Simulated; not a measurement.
# MnGa2S4: which magnetic order is lowest, part 2 of 2

Wanted: the moments of MnGa2S4 and the energy of each order that was tried.

Plane-wave spin-polarised DFT; first run at PBEsol with U = 4 eV on Mn d; each input names its own settings.

So far. Step 4 (Run 3 (antiferro q=(1/2,1/2,1/2) +−)): The run ends antiferromagnetic, with moments up to 4.28 μB, 0.324 meV an atom below the first run in free energy. Step 5 (Run 4 (antiferro q=(0,1/2,0) +−)): The run ends antiferromagnetic, with moments up to 4.28 μB, 0.547 meV an atom below the first run in free energy.

In doubt: couplings from runs with rigid moments are approximate, which bears on exchange couplings and what follows from them.

## Step 6: Run 5 (antiferro q=(0,0,1/2) +−)

Level of this step: PBEsol with U = 4 eV on Mn d; plane-wave spin-polarised DFT, collinear, default PAW files, self-consistent single point.

An open shell under U can end in several orbital states, so this order is run again from the occupation matrices of the lowest run so far.

input.yaml reads:

```yaml
crystal:
  lattice:
    - [-2.7263527453, 2.7263527453, 5.143627892]
    - [2.7263527453, -2.7263527453, 5.143627892]
    - [5.4527054906, 5.4527054906, -10.287255784]
  atoms:
    - { symbol: Mn, position: [0.25, 0.75, 0.25], spin: 4.5 }
    - { symbol: Mn, position: [0.25, 0.75, 0.75], spin: -4.5 }
    - { symbol: Ga, position: [0.75, 0.25, 0.25] }
    - { symbol: Ga, position: [0.75, 0.25, 0.75] }
    - { symbol: Ga, position: [0.5, 0.5, 0.0] }
    - { symbol: Ga, position: [0.5, 0.5, 0.5] }
    - { symbol: S, position: [0.37923259, 0.87918127, 0.010255645] }
    - { symbol: S, position: [0.37923259, 0.87918127, 0.510255645] }
    - { symbol: S, position: [0.12081873, 0.14133002, 0.25002566] }
    - { symbol: S, position: [0.12081873, 0.14133002, 0.75002566] }
    - { symbol: S, position: [0.6412787, 0.62076741, 0.24997434] }
    - { symbol: S, position: [0.6412787, 0.62076741, 0.74997434] }
    - { symbol: S, position: [0.85866998, 0.3587213, 0.489744355] }
    - { symbol: S, position: [0.85866998, 0.3587213, 0.989744355] }
magnetization:
  spin_polarized: true
kpoints:
  mp_grid: { grid: [8, 8, 4] }
hamiltonian:
  xc: pbesol
  hubbard:
    occupation_matrices:
      a0_more:
        matrix:
          - [0.9937, 0.0, 0.0, 0.0, 0.0]
          - [0.0, 0.9897, 0.0, 0.0, 0.0]
          - [0.0, 0.0, 0.9896, 0.0, 0.0]
          - [0.0, 0.0, 0.0, 0.9953, -0.0014]
          - [0.0, 0.0, 0.0, -0.0014, 0.989]
      a0_less:
        matrix:
          - [0.0239, 0.0, 0.0, 0.0, 0.0]
          - [0.0, 0.0839, 0.0, -0.0001, -0.0001]
          - [0.0, 0.0, 0.0839, 0.0, 0.0001]
          - [0.0, -0.0001, 0.0, 0.0351, -0.013]
          - [0.0, -0.0001, 0.0001, -0.013, 0.0987]
    sites:
      - { site: 0, l: d, u_eff: 4.0, starting_ns: [{ spin: up, occupation_matrix: a0_more }, { spin: down, occupation_matrix: a0_less }] }
      - { site: 1, l: d, u_eff: 4.0, starting_ns: [{ spin: up, occupation_matrix: a0_less }, { spin: down, occupation_matrix: a0_more }] }
    projectors: ortho-atomic
scf:
  occupations: { method: fermi_dirac, width: 0.05 }
  lower_state_search: "off"
checkpoint:
  write: ground.run
  compress: false
  write_wavefunctions: false
  write_every: 100000
```

On the command line:

```console
$ dft run input.yaml --threads 4 --pin off --max-ram 8192MiB --backend cpu --events-out ev --progress --plain --runs-dir out
```

Numbers of over 12 decimals in the logs are rounded to 6 here.

Log:

```text
[...]
Crystal: 14 atoms, lattice volume = 305.861 Å³
Basis set: ecut = 420 eV, 5977 PW (Γ)
Bands: 84, of which v1, the nominal top of the filled ones, is band 65 counted from 1 (64 counted from 0)
Symmetry: 1 space group operations
k-points: 132 of 256 (time reversal used)
[...]
Starting moments: Σ|m| = 9 μB on 2 of 14 sites
[...]
Free energy (F): -29796.621656 eV
[...]
Internal energy: -29796.621656 eV  (E = F + TS)
E sigma→0 (E₀):  -29796.621656 eV
Fermi energy:    6.509947 eV
[...]
--- Specified on-site occupations, and those of the state reported ---
  electrons in the specified blocks: 10.5656 specified, 10.5634 found
[...]
Occupation matrices written to <dir>
[key lines of the parts left out:]
SCF converged after 12 iterations
Magnetization: 0.0000 μB (65.0000 up, 65.0000 down)
```

The job ended after 2.4 min (4 threads of Arm Neoverse V1, shared host; peak memory 4.5 GiB).

The run ends antiferromagnetic, with moments up to 4.28 μB, 0.356 meV an atom below the first run in free energy.

It ends on the same state as the earlier run of this order.

## Step 7: Run 6 (antiferro q=(1/2,1/2,1/2) +−)

An open shell under U can end in several orbital states, so this order is run again from the occupation matrices of the lowest run so far.

input.yaml, the sections that differ from step 6:

```yaml
crystal:
  lattice:
    - [-5.4527054906, 5.4527054906, 10.287255784]
    - [0.0, 0.0, 10.287255784]
    - [0.0, 5.4527054906, 0.0]
  atoms:
    - { symbol: Mn, position: [0.5, 0.75, 0.5], spin: 4.5 }
    - { symbol: Mn, position: [0.0, 0.75, 0.5], spin: -4.5 }
    - { symbol: Ga, position: [0.0, 0.25, 0.5] }
    - { symbol: Ga, position: [0.5, 0.25, 0.5] }
    - { symbol: Ga, position: [0.0, 0.5, 0.0] }
    - { symbol: Ga, position: [0.5, 0.5, 0.0] }
    - { symbol: S, position: [0.739770015, 0.87918127, 0.02051129] }
    - { symbol: S, position: [0.239770015, 0.87918127, 0.02051129] }
    - { symbol: S, position: [0.739718695, 0.14133002, 0.50005132] }
    - { symbol: S, position: [0.239718695, 0.14133002, 0.50005132] }
    - { symbol: S, position: [0.760281305, 0.62076741, 0.49994868] }
    - { symbol: S, position: [0.260281305, 0.62076741, 0.49994868] }
    - { symbol: S, position: [0.760229985, 0.3587213, 0.97948871] }
    - { symbol: S, position: [0.260229985, 0.3587213, 0.97948871] }
kpoints:
  mp_grid: { grid: [4, 8, 8] }
# magnetization, hamiltonian, scf, checkpoint: as in step 6
```

Log:

```text
[...]
Crystal: 14 atoms, lattice volume = 305.861 Å³
Basis set: ecut = 420 eV, 5967 PW (Γ), FFT grids on a1−a2−a3, a2, a3
Bands: 84, of which v1, the nominal top of the filled ones, is band 65 counted from 1 (64 counted from 0)
Symmetry: 1 space group operations
k-points: 132 of 256 (time reversal used)
[...]
Free energy (F): -29796.621211 eV
[...]
Internal energy: -29796.621211 eV  (E = F + TS)
E sigma→0 (E₀):  -29796.621211 eV
Fermi energy:    6.472166 eV
[...]
--- Specified on-site occupations, and those of the state reported ---
  electrons in the specified blocks: 10.5656 specified, 10.5632 found
[...]
Occupation matrices written to <dir>
[key lines of the parts left out:]
SCF converged after 12 iterations
Magnetization: 0.0000 μB (65.0000 up, 65.0000 down)
```

It took 2.3 min on 4 threads; peak memory 4.4 GiB; 9.2 min of CPU time.

The run ends antiferromagnetic, with moments up to 4.28 μB, 0.324 meV an atom below the first run in free energy.

It ends on the same state as the earlier run of this order.

## Step 8: Order 7, typed as ferro +

The same order again, its shells started from the orbital state of the lowest run.

input.yaml reads:

```yaml
crystal:
  lattice:
    - [-2.7263527453, 2.7263527453, 5.143627892]
    - [2.7263527453, -2.7263527453, 5.143627892]
    - [2.7263527453, 2.7263527453, -5.143627892]
  atoms:
    - { symbol: Mn, position: [0.25, 0.75, 0.5], spin: 4.5 }
    - { symbol: Ga, position: [0.75, 0.25, 0.5] }
    - { symbol: Ga, position: [0.5, 0.5, 0.0] }
    - { symbol: S, position: [0.37923259, 0.87918127, 0.02051129] }
    - { symbol: S, position: [0.12081873, 0.14133002, 0.50005132] }
    - { symbol: S, position: [0.6412787, 0.62076741, 0.49994868] }
    - { symbol: S, position: [0.85866998, 0.3587213, 0.97948871] }
magnetization:
  spin_polarized: true
kpoints:
  mp_grid: { grid: [8, 8, 8] }
hamiltonian:
  xc: pbesol
  hubbard:
    occupation_matrices:
      a0_more:
        matrix:
          - [0.9937, 0.0, 0.0, 0.0, 0.0]
          - [0.0, 0.9897, 0.0, 0.0, 0.0]
          - [0.0, 0.0, 0.9896, 0.0, 0.0]
          - [0.0, 0.0, 0.0, 0.9953, -0.0014]
          - [0.0, 0.0, 0.0, -0.0014, 0.989]
      a0_less:
        matrix:
          - [0.0239, 0.0, 0.0, 0.0, 0.0]
          - [0.0, 0.0839, 0.0, -0.0001, -0.0001]
          - [0.0, 0.0, 0.0839, 0.0, 0.0001]
          - [0.0, -0.0001, 0.0, 0.0351, -0.013]
          - [0.0, -0.0001, 0.0001, -0.013, 0.0987]
    sites:
      - { site: 0, l: d, u_eff: 4.0, starting_ns: [{ spin: up, occupation_matrix: a0_more }, { spin: down, occupation_matrix: a0_less }] }
    projectors: ortho-atomic
scf:
  occupations: { method: fermi_dirac, width: 0.05 }
  lower_state_search: "off"
checkpoint:
  write: ground.run
  compress: false
  write_wavefunctions: false
  write_every: 100000
```

Log:

```text
[...]
Crystal: 7 atoms, lattice volume = 152.930 Å³
Basis set: ecut = 420 eV, 2977 PW (Γ)
Bands: 42, of which v1, the nominal top of the filled ones, is band 33 counted from 1 (32 counted from 0)
Symmetry: 1 space group operations
k-points: 260 of 512 (time reversal used)
[...]
Starting moments: Σ|m| = 4.5 μB on 1 of 7 sites
[...]
Free energy (F): -14898.308334 eV
[...]
Internal energy: -14898.308334 eV  (E = F + TS)
E sigma→0 (E₀):  -14898.308334 eV
Fermi energy:    6.538533 eV
[...]
--- Specified on-site occupations, and those of the state reported ---
  electrons in the specified blocks: 5.2828 specified, 5.2813 found
[...]
Occupation matrices written to <dir>
[key lines of the parts left out:]
SCF converged after 12 iterations
Magnetization: 5.0000 μB (35.0000 up, 30.0000 down)
```

Run time: 2.1 min. Hardware: 4 threads; peak memory 2.7 GiB.

The run ends ferromagnetic, with moments up to 4.28 μB.

It ends on the same state as the earlier run of this order.

## Step 9: Energies of the orders

Lowest of the starts tried; no proof of the ground state. Ranking, by row:

```csv
typed order,final state,order kept,energy over the lowest (meV an atom),energy (meV a magnetic atom),largest moment (μB),net moment (μB a cell),atoms
"antiferro q=(0,1/2,0) +-",antiferromagnetic,yes,0,0,4.277,0,14
"antiferro q=(0,0,1/2) +-",antiferromagnetic,yes,0.191,1.338,4.279,0,14
"antiferro q=(1/2,1/2,1/2) +-",antiferromagnetic,yes,0.223,1.56,4.279,0,14
ferro +,ferromagnetic,yes,0.547,3.831,4.28,5,7
```

## Step 10: Do the couplings give these energies?

Couplings from a run on the lowest state (rigid moments), the nearest shells, then any above a tenth of the largest J:

```csv
pair,distance (Å),mean J (meV),range within the shell (meV)
Mn–Mn,5.45,-0.199,0
Mn–Mn,6.43,-0.153,0
Mn–Mn,7.71,-0.301,0
Mn–Mn,10.04,-0.0268,0.020
Mn–Mn,10.29,1.5e-4,0
```

With E = −Σ J e·e over ordered pairs, summed pair by pair out to 10.91 Å, the orders cost (meV a magnetic atom):

```csv
typed order,self-consistent,from the couplings
"antiferro q=(0,1/2,0) +-",0.0,0.0
"antiferro q=(0,0,1/2) +-",1.3,1.6
"antiferro q=(1/2,1/2,1/2) +-",1.6,1.6
ferro +,3.8,4.9
```

## Step 11: Outcome

| Quantity | Value |
| --- | --- |
| lowest state found | antiferromagnetic (typed antiferro q=(0,1/2,0) +−) |
| largest site moment in that state | 4.28 μB |
| net moment a cell in that state | 0 μB |
| next state | antiferromagnetic, 1.34 meV a magnetic atom higher |

In words: Of the runs that finished, the antiferromagnetic state from the start «antiferro q=(0,1/2,0) +−» lies lowest, with moments up to 4.28 μB, 1.3 meV a magnetic atom below the next, another antiferromagnetic state. The two lowest states lie so close that the mesh, the functional or spin–orbit coupling could swap them. The moments on Mn change by no more than 1 % between the orders, so they keep their size. The couplings rank the orders otherwise than the self-consistent runs; why was not tested.

To bear in mind: Only 4 distinct collinear end states were compared; further patterns, canted and longer-period orders are not in the ranking. The cell is a computed entry of a database, at its computed volume; whether it is the phase that this substance takes at low temperature was not checked, so the results belong to this structure alone. The program's own search for lower states was off in the run that this rests on.

[Logs and program files are shortened in this print: banners, set-up blocks, solver, clock and traceback lines can be left out without a mark of their own.]

[Logs are printed without paths, hosts, clocks, repeated set-up lines and the standing remarks that a program may print on its own settings, such as how far it seeks lower states.]

[Hosts, paths, dates, database ids (printed as entryN), source tags and the programs' standing remarks are cut or masked in the printed files.]

[Where a cell is said to come from a database of computed structures, the database is the Materials Project.]
